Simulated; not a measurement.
# Mo (Im-3m) as a conductor: channels at the Fermi level, part 2 of 2

Is Mo (Im-3m) a good ballistic conductor along one low-index direction?

unnamed code; plane-wave DFT, PBE, norm-conserving files; ballistic transport by layer matching (Landauer), zero bias.

So far, lead conductance per cell (G₀): step 3 (current along the normal of (100)) 1.62.

## (5) Current along the normal of (111)

The cell is set up so that its first two vectors span the (111) plane. A perfect crystal passes every channel, so the count of right-moving states at the Fermi level is the result.

System of this step: Mo. The structure is cubic, space group Im-3m (No. 229). The conventional cell has a = 3.147 Å, b = 3.147 Å, c = 3.147 Å, α = 90.00°, β = 90.00°, γ = 90.00°. Mo has 8 Mo at 2.73 Å nearest. built on the (1 1 1) plane.

Input file input.yaml:

```yaml
crystal:
  lattice:
    - [4.4502896645, 0.0, 0.0]
    - [-2.2251448322, 3.8540639036, 0.0]
    - [0.0, 0.0, 2.7252347214]
  atoms:
    - { symbol: Mo, position: [0.0, 0.0, 0.0] }
    - { symbol: Mo, position: [0.3333333333, 0.6666666667, 0.3333333333] }
    - { symbol: Mo, position: [0.6666666667, 0.3333333333, 0.6666666667] }
hamiltonian:
  xc: pbe
  pseudopotentials: { kind: nc }
scf:
  occupations: { method: fermi_dirac, width: 0.05 }
kpoints:
  mp_grid: { grid: [10, 10, 14] }
output:
  transmission:
    leads: [[0, 0]]
    kmesh: [22, 22]
    e_range: [-0.27, 0.27]
    de: 0.036
```

Launch:

```bash
$ dft run input.yaml --threads 2 --pin off --max-ram 4096MiB --backend cpu --events-out ev --progress --plain --runs-dir out
```

Numbers of over 12 decimals in the logs are rounded to 6 here.

Log:

```text
Engine: dft, aarch64-unknown-linux-gnu
Pseudopotentials: kind: nc
Pseudopotential: Mo, nc, valence charge 14, recommended cutoff 1088.45545 eV (normal), Mo.nc.paw
Functional definition: PBE
  parameter kappa = 0.804
  parameter beta = 0.066725
  exchange = pbe_x(kappa = kappa, mu = beta*pi^2/3)
  correlation = pbe_c(beta = beta)
Crystal: 3 atoms, lattice volume = 46.742 Å³
Basis set: ecut = 1088.45545 eV, 3765 PW (Γ)
Bands: 26, of which v1, the nominal top of the filled ones, is band 21 counted from 1 (20 counted from 0)
Symmetry: 36 space group operations
Space group: Im-3m (ITA 229), of the structure as read, at distance tolerance 3.6e-5 Å
k-points: 160 of 1400
Non-local potential: Mo, projectors of the file, l = 0: 2, l = 1: 2, l = 2: 2, l = 3: 1
Initial density: superposition of atomic densities (chi_scale 0.1, normalization cell)
Initial wavefunctions: pseudopotential atomic-orbital guess
Functional: x = pbe(κ = 0.804, μ = 0.219515), c = pbe(β = 0.066725)
SCF iter   1: F=—  HF=-5737.342679 eV  |F-HF|=—  |Δ(HF+E_count)|=         —  Δρ=1.09e-1  dr2=5.22e0  ethr=3.10e-3  ⟨swp⟩=6.1  Hψ=17401  notcnv=0
preconditioner: auto → none  [metal: Δε(μ)=0.034 eV  Ē_g=4.911 eV  σ=0.050 eV  W_gap=0.17  n_scr=8 (ndim 8)  ℏωp=23.0 eV  f_vac=0.000  D(μ)=1.32/eV (n_scr^D=6)  sad-step TF]
SCF iter   2: F=—  HF=-5735.990516 eV  |F-HF|=—  |Δ(HF+E_count)|=    1.35e0  Δρ=5.93e-2  dr2=1.46e0  ethr=3.10e-3  ⟨swp⟩=3.9  Hψ=9870  notcnv=0  defer=28
SCF iter   3: F=—  HF=-5735.536386 eV  |F-HF|=—  |Δ(HF+E_count)|=   4.54e-1  Δρ=4.57e-3  dr2=3.07e-3  ethr=3.10e-3  ⟨swp⟩=3.8  Hψ=8636  notcnv=0  defer=28
SCF iter   4: F=—  HF=-5735.537757 eV  |F-HF|=—  |Δ(HF+E_count)|=   1.37e-3  Δρ=4.46e-4  dr2=2.93e-5  ethr=7.31e-6  ⟨swp⟩=2.1  Hψ=8242  notcnv=0  defer=25
SCF iter   5: F=—  HF=-5735.537935 eV  |F-HF|=—  |Δ(HF+E_count)|=   1.79e-4  Δρ=8.34e-5  dr2=2.34e-6  ethr=6.97e-8  ⟨swp⟩=2.1  Hψ=7102  notcnv=0  defer=25
SCF iter   6: F=-5735.537935 eV  HF=-5735.537935 eV  |F-HF|=1.01e-8  |Δ(HF+E_count)|=   8.49e-7  Δρ=1.17e-5  dr2=1.96e-8  ethr=2.38e-10  ⟨swp⟩=4.5  Hψ=19094  notcnv=0
SCF 1 converged in 6 iterations: F = -5735.537935 eV  dr2 = 1.96e-8
transmission: 72 of 624 steps passed
transmission: 132 of 624 steps passed
transmission: 192 of 624 steps passed
```

The job ended after 30 min (2 threads of Arm Neoverse N1, shared host; peak memory 1.1 GiB).

The run was cut off at the time limit after its SCF cycle had converged; no result of it is taken.

## (6) Figures of merit

This step: plane-wave DFT, PBE, norm-conserving files; ballistic transport by layer matching (Landauer), zero bias; Drude sums at 300 K from the states by energy.

This step gave:

- neutral level: -4.41e-5 eV from the run's Fermi level
- DOS at the Fermi level: 0.5921 states/eV a cell
- DOS at the Fermi level per atom: 0.5921 states/eV an atom
- plasma energies: 8.674, 8.674, 8.674 eV
- r.m.s. Fermi speed: 870449 m/s
- resistivity × relaxation time, principal values: 6.50e-22, 6.50e-22, 6.50e-22 Ω m s
- resistivity × relaxation time: 6.50e-22 Ω m s

Conductivity over relaxation time, 300 K, Cartesian axes of the cell (S/(m s)):

```
1537640000000000000000                  -2058                   2058
                 -2058 1537640000000000000000                   2058
                  2058                   2058 1537640000000000000000
```

Table of density of states, thermal kernel of 300 K by energy, zero at the neutral level; read off at these points:

| energy (eV) | density of states, thermal kernel of 300 K (states/eV a cell) |
| --- | --- |
| -1.50 | 1.43 |
| -1.40 | 1.09 |
| -1.35 | 0.878 |
| -1.25 | 0.723 |
| -1.20 | 0.684 |
| -1.10 | 0.628 |
| -1.00 | 0.588 |
| -0.95 | 0.572 |
| -0.85 | 0.547 |
| -0.75 | 0.529 |
| -0.70 | 0.523 |
| -0.60 | 0.515 |
| -0.55 | 0.513 |
| -0.45 | 0.512 |
| -0.35 | 0.518 |
| -0.30 | 0.523 |
| -0.20 | 0.537 |
| -0.10 | 0.559 |
| -0.05 | 0.574 |
| 0.00 | 0.592 |
| 0.05 | 0.618 |
| 0.10 | 0.664 |
| 0.20 | 0.859 |
| 0.30 | 0.917 |
| 0.35 | 0.929 |
| 0.45 | 0.955 |
| 0.55 | 0.984 |
| 0.60 | 1.00 |
| 0.70 | 1.04 |
| 0.75 | 1.06 |
| 0.85 | 1.11 |
| 0.95 | 1.19 |
| 1.00 | 1.25 |
| 1.10 | 1.33 |
| 1.15 | 1.33 |
| 1.20 | 1.32 |
| 1.25 | 1.31 |
| 1.35 | 1.29 |
| 1.40 | 1.28 |
| 1.50 | 1.32 |

Table of squared plasma energy, xx = yy = zz by chemical potential, zero at the neutral level:

| chemical potential (eV) | squared plasma energy, xx = yy = zz (eV²) |
| --- | --- |
| -1.50 | 96.2 |
| -1.40 | 91.8 |
| -1.30 | 88.4 |
| -1.20 | 85.9 |
| -1.10 | 83.6 |
| -1.00 | 81.6 |
| -0.90 | 79.8 |
| -0.80 | 78.3 |
| -0.65 | 76.5 |
| -0.55 | 75.7 |
| -0.45 | 75.1 |
| -0.35 | 74.7 |
| -0.25 | 74.6 |
| -0.15 | 74.7 |
| -0.05 | 75.0 |
| 0.00 | 75.2 |
| 0.05 | 75.6 |
| 0.15 | 77.3 |
| 0.25 | 82.0 |
| 0.35 | 87.1 |
| 0.45 | 91.6 |
| 0.55 | 95.5 |
| 0.65 | 98.8 |
| 0.80 | 103 |
| 0.90 | 104 |
| 1.00 | 104 |
| 1.10 | 103 |
| 1.20 | 101 |
| 1.30 | 98.5 |
| 1.40 | 94.9 |
| 1.50 | 91.3 |

The last column is rho x lambda for a spherical Fermi surface alone. Sharvin, by row:

| run | G per area (S/m²) | 0.75 / (G per area) (Ω m²) |
| --- | --- | --- |
| hkl100 | 1.27e15 | 5.91e-16 |

## (7) Outcome

```json
{
  "Sharvin conductance along the normal of (100)": "1.3e15 S/m²",
  "DOS at the Fermi level per atom": "0.592 states/eV an atom",
  "r.m.s. Fermi speed": "8.7e5 m/s",
  "resistivity × relaxation time": "6.5e-22 Ω m s"
}
```

Mo (Im-3m) conducts ballistically at 1.3×10¹⁵ S/m² along the one direction obtained, near copper's free-electron value, G0 k_F²/4π = 1.14×10¹⁵ S/m² for k_F = 1.36 Å⁻¹. One direction alone gave a result, so an average ρλ isn't obtained. The principal plasma energies differ by 0 %, so the anisotropy is slight. Not obtained: the (110), (111) direction, whose run ended before the conductance. With the measured resistivity, 5.52 µΩ cm at 300 K (CRC Handbook of Chemistry and Physics, 84th ed., 2003, Electrical Resistivity of Pure Metals), ρτ gives a relaxation time of 12 fs and a mean free path near 10 nm. A ballistic conductance counts channels; it says nothing of how often electrons scatter.

[Logs are printed without paths, hosts, clocks, repeated set-up lines and the standing remarks that a program may print on its own settings, such as how far it seeks lower states.]

[Hosts, paths, dates, database ids (printed as entryN), source tags and the programs' standing remarks are cut or masked in the printed files.]
